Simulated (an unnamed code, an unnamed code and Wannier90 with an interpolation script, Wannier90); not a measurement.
**From a coarse GW mesh to bands everywhere: ZnCl2 (P4_2/nmc)**

Aim: the G0W0 bands of ZnCl2 (P4_2/nmc) along the symmetry lines, with the gap off the mesh.

Method: LDA, Wannier functions and G0W0, plane waves, PAW, in the unnamed code.

The database entry behind the starting cell has ideal inner coordinates that were not refined, so it need not match the best structure at ambient conditions.

**1. The starting structure**

Symmetry: P4_2/nmc, No. 137, tetragonal system. The conventional cell has a = 3.700 Å, b = 3.700 Å, c = 10.670 Å, α = 90.00°, β = 90.00°, γ = 90.00°. Nearest to Zn lie 4 Cl at 2.28 Å. Nearest to Cl lie 2 Zn at 2.28 Å. Farther neighbours and most contacts between anions are not listed.

The cell and positions come from the Crystallography Open Database and are kept as given unless a step says otherwise. The default PAW set here is soft_2. Its files were made with PBE.

**2. LDA bands**

The cheap functional maps the bands first; the places of the edges decide which points the dearer methods must see.

This step: DFT, LDA, plane waves, PAW.

The input, input.yaml:

```yaml
crystal:
  lattice:
    - [3.7, 0.0, 0.0]
    - [0.0, 3.7, 0.0]
    - [0.0, 0.0, 10.67]
  atoms:
    - { symbol: Zn, position: [0.0, 0.0, 0.0] }
    - { symbol: Zn, position: [0.5, 0.5, 0.5] }
    - { symbol: Cl, position: [0.0, 0.5, 0.125] }
    - { symbol: Cl, position: [0.0, 0.5, 0.625] }
    - { symbol: Cl, position: [0.5, 0.0, 0.375] }
    - { symbol: Cl, position: [0.5, 0.0, 0.875] }
kpoints:
  mp_grid: { grid: [4, 4, 2] }
  band_path:
    path:
      - [[0.0, 0.0, 0.0], [0.0, 0.5, 0.0], [0.5, 0.5, 0.0], [0.0, 0.0, 0.0], [0.0, 0.0, 0.5], [0.0, 0.5, 0.5], [0.5, 0.5, 0.5], [0.0, 0.0, 0.5]]
      - [[0.0, 0.5, 0.0], [0.0, 0.5, 0.5]]
      - [[0.5, 0.5, 0.0], [0.5, 0.5, 0.5]]
    npoints: 10
hamiltonian:
  xc: lda
scf:
  occupations: { method: fermi_dirac, width: 0.02 }
  n_extra_bands: 77
output:
  eigenvalues: true
  forces: true
  stress: true
  fatbands: true
  write_density: true
  write_potential: true
  elf: true
  volumetric_format: npy
```

Started as:

```bash
$ dft run input.yaml --threads 4 --pin off --max-ram 18432MiB --backend cpu --events-out ev --progress --plain --runs-dir out
```

Numbers of over 12 decimals in the logs are rounded to 6 here.

The program printed:

```text
scf.n_extra_bands = 77 over 26 filled bands (N_el = 52.0): the run solves 103 bands
Engine: dft, aarch64-unknown-linux-gnu
Pseudopotentials: kind: paw
Pseudopotential: Zn, paw, valence charge 12, recommended cutoff 420 eV (normal), Zn.paw
Pseudopotential: Cl, paw, valence charge 7, recommended cutoff 420 eV (normal), Cl.paw
Functional definition: SPW92
  exchange = slater_x
  correlation = pw_c
Crystal: 6 atoms, lattice volume = 146.072 Å³
Basis set: ecut = 420 eV, 2859 PW (Γ)
Bands: 103, of which v1, the nominal top of the filled ones, is band 26 counted from 1 (25 counted from 0)
Symmetry: 16 space group operations
Space group: P42/nmc (ITA 137), of the structure as read, at distance tolerance 5.3e-5 Å
k-points: 12 of 32
Non-local potential: Zn, projectors of the file, l = 0: 2, l = 1: 2, l = 2: 3, l = 3: 1
Non-local potential: Cl, projectors of the file, l = 0: 2, l = 1: 2, l = 2: 2
PAW form: soft (Blöchl's): semilocal exchange-correlation on the pseudo side does not see the compensation charge
PAW frozen core: Zn, regenerated for the run's functional, and the local potential with it (the file was generated under x = pbe(κ = 0.804, μ = 0.219515), c = pbe(β = 0.066725))
PAW frozen core: Cl, regenerated for the run's functional, and the local potential with it (the file was generated under x = pbe(κ = 0.804, μ = 0.219515), c = pbe(β = 0.066725))
PAW one-centre angular grid: Zn, 590 points (default); XC on 64 Gauss nodes
PAW one-centre angular grid: Cl, 110 points (default); XC on 64 Gauss nodes
Initial density: superposition of atomic densities (neutral atoms: chi_scale 0, normalization atom), corrected by the library's trained network
Initial wavefunctions: pseudopotential atomic-orbital guess
Functional: x = slater, c = lda
SCF iter   1: F=—  HF=-10675.303686 eV  |F-HF|=—  |Δ(HF+E_count)|=         —  Δρ=7.03e-3  dr2=6.63e-2  ethr=1.77e-3  ⟨swp⟩=6.1  Hψ=6277  notcnv=0  defer=279
preconditioner: auto → Resta (q_TF=auto, 2.297 Å⁻¹)  ε∞=1.7  [insulator: Δε(μ)=3.418 eV  Ē_g=26.276 eV  σ=0.020 eV  W_gap=1.00  n_scr=26 (ndim 8)  ℏωp=22.2 eV  f_vac=0.078  D(μ)=0.00/eV (n_scr^D=0)  ε∞_Penn≈1.7]
SCF iter   2: F=—  HF=-10675.283360 eV  |F-HF|=—  |Δ(HF+E_count)|=   2.03e-2  Δρ=2.78e-3  dr2=7.18e-3  ethr=1.27e-4  ⟨swp⟩=2.0  Hψ=1496  notcnv=0  defer=825
SCF iter   3: F=—  HF=-10675.281662 eV  |F-HF|=—  |Δ(HF+E_count)|=   1.70e-3  Δρ=1.37e-3  dr2=1.47e-3  ethr=1.38e-5  ⟨swp⟩=2.0  Hψ=710  notcnv=0  defer=856
SCF iter   4: F=—  HF=-10675.281268 eV  |F-HF|=—  |Δ(HF+E_count)|=   3.94e-4  Δρ=4.49e-4  dr2=2.21e-4  ethr=2.83e-6  ⟨swp⟩=2.0  Hψ=699  notcnv=0  defer=856
SCF iter   5: F=—  HF=-10675.281149 eV  |F-HF|=—  |Δ(HF+E_count)|=   1.19e-4  Δρ=7.35e-5  dr2=5.61e-6  ethr=4.25e-7  ⟨swp⟩=2.0  Hψ=629  notcnv=0  defer=856
SCF iter   6: F=—  HF=-10675.281165 eV  |F-HF|=—  |Δ(HF+E_count)|=   1.62e-5  Δρ=1.61e-5  dr2=3.22e-7  ethr=1.08e-8  ⟨swp⟩=2.2  Hψ=552  notcnv=0  defer=856
SCF iter   7: F=-10675.281165 eV  HF=-10675.281165 eV  |F-HF|=2.03e-9  |Δ(HF+E_count)|=   2.38e-7  Δρ=1.91e-6  dr2=4.36e-9  ethr=1.92e-10  ⟨swp⟩=16.2  Hψ=9214  notcnv=0
SCF 1 converged in 7 iterations: F = -10675.281165 eV  dr2 = 4.36e-9
[...]
NSCF: frozen V_eff on 93 k-points
SCF converged after 7 iterations
Free energy (F): -10675.281165 eV
Harris-Foulkes:  -10675.281165 eV  (|F-HF|=2.03e-9)
Internal energy: -10675.281165 eV  (E = F + TS)
E sigma→0 (E₀):  -10675.281165 eV
Fermi energy:    3.357885 eV
--- Per-component energies (eV) ---
  E_band       = -168.382709
  E_kinetic    = 903.460442
  E_local      = -5547.162853  (includes V_loc(G=0)·N_el)
  E_nonlocal   = 1361.031596
  E_hartree    = 2250.172138
  E_xc         = -690.257888
  E_vxc        = -587.271642  (∫ρ·V_xc dr)
  E_paw        = -6019.278029  (= ΣΔE_a)
  E_vpaw       = -798.783219  (= ΣTr[D̂ρ^β])
  E_aug_tail   = -0.000339  (compensation charges beyond the density's cutoff)
  E_ewald      = -2937.122482
  E_core_change = 3.876250  (= ΣΔE_core)
  E_smearing   = -0.000000  (= −TS)
  E_closure    = 0.000000  (closes the sum)
  Σ components = -10675.281165   (vs F -10675.281165, Δ=0.00e0)
--- Forces (eV/Å), atoms counted from 1 ---
  atom   1  Zn     0.00000000     0.00000000     0.00000000
  atom   2  Zn     0.00000000     0.00000000    -0.00000000
  atom   3  Cl    -0.00000000     0.00000000    -0.24535336
  atom   4  Cl     0.00000000     0.00000000    -0.24535336
  atom   5  Cl    -0.00000000     0.00000000     0.24535336
  atom   6  Cl     0.00000000     0.00000000     0.24535336
  max |Σ_I F_I| component: 5.55e-17 eV/Å
--- Stress (GPa, compression-positive) ---
       -2.900490       0.000000      -0.000000
        0.000000      -2.900490       0.000000
       -0.000000       0.000000      -2.366415
  P = ⅓ Tr σ = -2.7225 GPa (-27.225 kbar)
--- Band table (eV; the first three rows and the last of 12) ---
  k-point 0: bands = [... 22 lower, 1.2777, 1.4705, 1.5947, 1.5947, 5.1032, 6.4153, 7.0660, 7.5091, ... 73 higher]
  k-point 1: bands = [... 22 lower, 1.3741, 1.3741, 1.5204, 1.5204, 5.7556, 5.7556, 7.2888, 7.2888, ... 73 higher]
  k-point 2: bands = [... 22 lower, 1.0498, 1.0812, 1.3205, 1.5446, 6.2089, 6.6310, 8.4891, 8.6203, ... 73 higher]
  k-point 11: bands = [... 22 lower, 0.1010, 0.1010, 0.4482, 0.4482, 7.7454, 7.7454, 8.1459, 8.1459, ... 73 higher]
```

The job ended after 21 s (4 threads of Arm Neoverse V1, shared host; peak memory 0.92 GiB; 82 s of CPU time).

Numbers from this step:

```
pressure             : -2.722 GPa
filled bands         : 26
gap                  : 3.509 eV
valence top at       : Γ
conduction bottom at : Γ
least direct gap     : 3.509 eV
```

The gap is direct, at Γ.

The electronic bands at the labelled points (eV, zero at the top of the highest nominally filled band):

| point | band 23 | band 24 | band 25 | band 26 | band 27 | band 28 | band 29 | band 30 |
| --- | --- | --- | --- | --- | --- | --- | --- | --- |
| Γ | -0.32 | -0.12 | 0.00 | 0.00 | 3.51 | 4.82 | 5.47 | 5.91 |
| halfway | -0.54 | -0.51 | -0.27 | -0.05 | 4.61 | 5.04 | 6.89 | 7.03 |
| X | -0.57 | -0.57 | -0.19 | -0.19 | 4.99 | 4.99 | 7.96 | 7.96 |
| halfway | -0.90 | -0.90 | -0.74 | -0.74 | 6.00 | 6.00 | 6.99 | 6.99 |
| M | -1.55 | -1.55 | -1.09 | -1.09 | 5.99 | 5.99 | 6.10 | 6.10 |
| halfway | -1.03 | -0.70 | -0.49 | -0.36 | 5.66 | 5.80 | 7.52 | 7.67 |
| Γ | -0.32 | -0.12 | 0.00 | 0.00 | 3.51 | 4.82 | 5.47 | 5.91 |
| halfway | -0.28 | -0.28 | -0.03 | -0.03 | 3.70 | 4.62 | 5.54 | 5.85 |
| Z | -0.22 | -0.22 | -0.07 | -0.07 | 4.16 | 4.16 | 5.69 | 5.69 |
| halfway | -0.44 | -0.24 | -0.23 | -0.08 | 4.56 | 5.04 | 6.89 | 7.20 |
| R | -0.82 | -0.82 | -0.19 | -0.19 | 5.05 | 5.05 | 7.74 | 7.74 |
| halfway | -1.01 | -1.01 | -0.70 | -0.70 | 5.95 | 5.95 | 7.06 | 7.06 |
| A | -1.49 | -1.49 | -1.15 | -1.15 | 6.15 | 6.15 | 6.55 | 6.55 |
| halfway | -0.76 | -0.76 | -0.45 | -0.45 | 5.77 | 5.77 | 7.59 | 7.59 |
| Z | -0.22 | -0.22 | -0.07 | -0.07 | 4.16 | 4.16 | 5.69 | 5.69 |
| jump to X | -0.57 | -0.57 | -0.19 | -0.19 | 4.99 | 4.99 | 7.96 | 7.96 |
| halfway | -0.66 | -0.66 | -0.19 | -0.19 | 5.02 | 5.02 | 7.84 | 7.84 |
| R | -0.82 | -0.82 | -0.19 | -0.19 | 5.05 | 5.05 | 7.74 | 7.74 |
| jump to M | -1.55 | -1.55 | -1.09 | -1.09 | 5.99 | 5.99 | 6.10 | 6.10 |
| halfway | -1.53 | -1.53 | -1.12 | -1.12 | 6.12 | 6.12 | 6.14 | 6.14 |
| A | -1.49 | -1.49 | -1.15 | -1.15 | 6.15 | 6.15 | 6.55 | 6.55 |

ELF in the ac plane at fractional y = 0.000, with atoms of Zn and Cl within 0.2 Å of it. It is the smooth field of the valence electrons, not physical close to the nuclei.

Values, 24 rows by 14 columns, each cell a mean:
```
0.01 0.03 0.09 0.20 0.37 0.63 0.73 0.74 0.71 0.57 0.31 0.16 0.07 0.02
0.13 0.14 0.20 0.45 0.74 0.83 0.77 0.74 0.79 0.83 0.70 0.35 0.18 0.14
0.12 0.16 0.37 0.72 0.83 0.76 0.48 0.33 0.58 0.80 0.83 0.63 0.31 0.15
0.06 0.14 0.42 0.72 0.82 0.81 0.69 0.63 0.73 0.83 0.81 0.64 0.33 0.11
0.02 0.06 0.25 0.57 0.76 0.85 0.88 0.89 0.88 0.83 0.73 0.47 0.19 0.04
0.01 0.01 0.05 0.21 0.42 0.62 0.73 0.75 0.71 0.58 0.38 0.14 0.04 0.01
0.01 0.01 0.01 0.02 0.05 0.13 0.22 0.25 0.20 0.11 0.04 0.01 0.01 0.01
0.02 0.02 0.01 0.01 0.01 0.01 0.01 0.01 0.01 0.01 0.01 0.01 0.02 0.02
0.03 0.03 0.02 0.02 0.01 0.01 0.01 0.00 0.01 0.01 0.01 0.02 0.02 0.03
0.03 0.03 0.02 0.01 0.01 0.01 0.01 0.01 0.01 0.01 0.01 0.02 0.02 0.03
0.02 0.02 0.01 0.02 0.03 0.04 0.06 0.07 0.06 0.04 0.02 0.02 0.01 0.02
0.01 0.01 0.02 0.07 0.15 0.26 0.33 0.35 0.31 0.23 0.13 0.05 0.02 0.01
0.01 0.04 0.16 0.40 0.57 0.68 0.73 0.74 0.72 0.66 0.54 0.32 0.12 0.03
0.03 0.13 0.46 0.73 0.82 0.83 0.77 0.74 0.79 0.83 0.81 0.66 0.37 0.09
0.04 0.21 0.63 0.85 0.88 0.81 0.51 0.34 0.61 0.85 0.88 0.80 0.53 0.14
0.04 0.20 0.62 0.86 0.90 0.87 0.72 0.63 0.78 0.89 0.90 0.81 0.52 0.13
0.02 0.10 0.41 0.73 0.84 0.88 0.89 0.89 0.89 0.88 0.83 0.65 0.32 0.07
0.01 0.02 0.09 0.30 0.51 0.66 0.74 0.75 0.72 0.63 0.47 0.22 0.07 0.02
0.01 0.01 0.01 0.02 0.07 0.14 0.23 0.25 0.21 0.12 0.05 0.02 0.01 0.01
0.02 0.02 0.02 0.01 0.01 0.01 0.01 0.01 0.01 0.01 0.01 0.01 0.02 0.02
0.08 0.07 0.06 0.05 0.03 0.01 0.01 0.01 0.01 0.02 0.03 0.05 0.07 0.08
0.14 0.14 0.13 0.11 0.08 0.04 0.02 0.01 0.02 0.05 0.09 0.12 0.14 0.14
0.07 0.10 0.16 0.17 0.13 0.09 0.07 0.07 0.08 0.10 0.14 0.17 0.14 0.09
0.00 0.01 0.07 0.17 0.16 0.23 0.32 0.35 0.30 0.20 0.16 0.15 0.05 0.00
```
Columns run along a (3.7 Å), rows up along c (10.7 Å). Atoms in or near the plane, at fractional coordinates: Zn at (0.00, 0.00), Cl at (0.50, 0.38), Cl at (0.50, 0.88).

Valence density in the ac plane at fractional y = 0.000, with atoms of Zn and Cl within 0.2 Å of it. It is the smooth field of the valence electrons, not physical close to the nuclei.

Ten steps, logarithmic in the rise over the least value, from '0' (0 e/Å³) to '9' (32 e/Å³), each cell a mean:
```
87421122211247
32222333332122
00123321333110
00012333332100
00001233221000
00000011100000
00000000000000
00000000000000
00000000000000
00000000000000
00000000000000
00000000000000
00001122211000
00012333332100
00023331333100
00013333332100
00001233321000
00000011100000
00000000000000
00000000000000
00000000000000
11000000000011
54210000000134
98521000001258
```
Columns run along a (3.7 Å), rows up along c (10.7 Å). Atoms in or near the plane, at fractional coordinates: Zn at (0.00, 0.00), Cl at (0.50, 0.38), Cl at (0.50, 0.88).

**3. Overlaps and projections on 8×8×4**

This step: overlaps and projections of LDA states for Wannier90, plane waves, PAW.

input.yaml, the sections that differ from step 2:

```yaml
kpoints:
  mp_grid: { grid: [4, 4, 2] }
scf:
  occupations: { method: fixed }
  n_extra_bands: 77
output:
  wannier:
    kmesh: [8, 8, 4]
    projections: [{ species: Cl, l: p, shell: 3 }, { species: Zn, l: s, shell: 4 }]
    minimise: false
    seedname: w
    disentanglement: { window: [-2.92, 8.75], frozen_window: [-2.92, 5.7] }
# crystal, hamiltonian: as in step 2
```

The program printed:

```text
[...]
Crystal: 6 atoms, lattice volume = 146.072 Å³
Basis set: ecut = 420 eV, 2859 PW (Γ)
Bands: 103, of which v1, the nominal top of the filled ones, is band 26 counted from 1 (25 counted from 0)
Symmetry: 16 space group operations
[...]
k-points: 12 of 32
[...]
--- Band table (eV; the first three rows and the last of 12) ---
  k-point 0: bands = [... 22 lower, 1.2777, 1.4705, 1.5947, 1.5947, 5.1032, 6.4153, 7.0660, 7.5091, ... 73 higher]
  k-point 1: bands = [... 22 lower, 1.3741, 1.3741, 1.5204, 1.5204, 5.7556, 5.7556, 7.2888, 7.2888, ... 73 higher]
  k-point 2: bands = [... 22 lower, 1.0498, 1.0812, 1.3205, 1.5446, 6.2089, 6.6310, 8.4891, 8.6203, ... 73 higher]
  k-point 11: bands = [... 22 lower, 0.1010, 0.1010, 0.4482, 0.4482, 7.7454, 7.7454, 8.1459, 8.1459, ... 73 higher]
[key lines of the parts left out:]
SCF converged after 7 iterations
Free energy (F): -10675.281165 eV
Fermi energy:    1.594674 eV
```

The job ended after 29 s (4 threads; peak memory 1.6 GiB).

(Continued in part 2 of 3.)

[Paths, hosts, dates, memory and timing lines, banners, echoed tables and standing remarks are left out of the program output.]

[Logs are printed without paths, hosts, clocks, repeated set-up lines and the standing remarks that a program may print on its own settings, such as how far it seeks lower states.]

[Runs of the session that timed out or met a known fault of the program may be left out.]

[Hosts, paths, dates, database ids (printed as entryN), source tags and the programs' standing remarks are cut or masked in the printed files.]
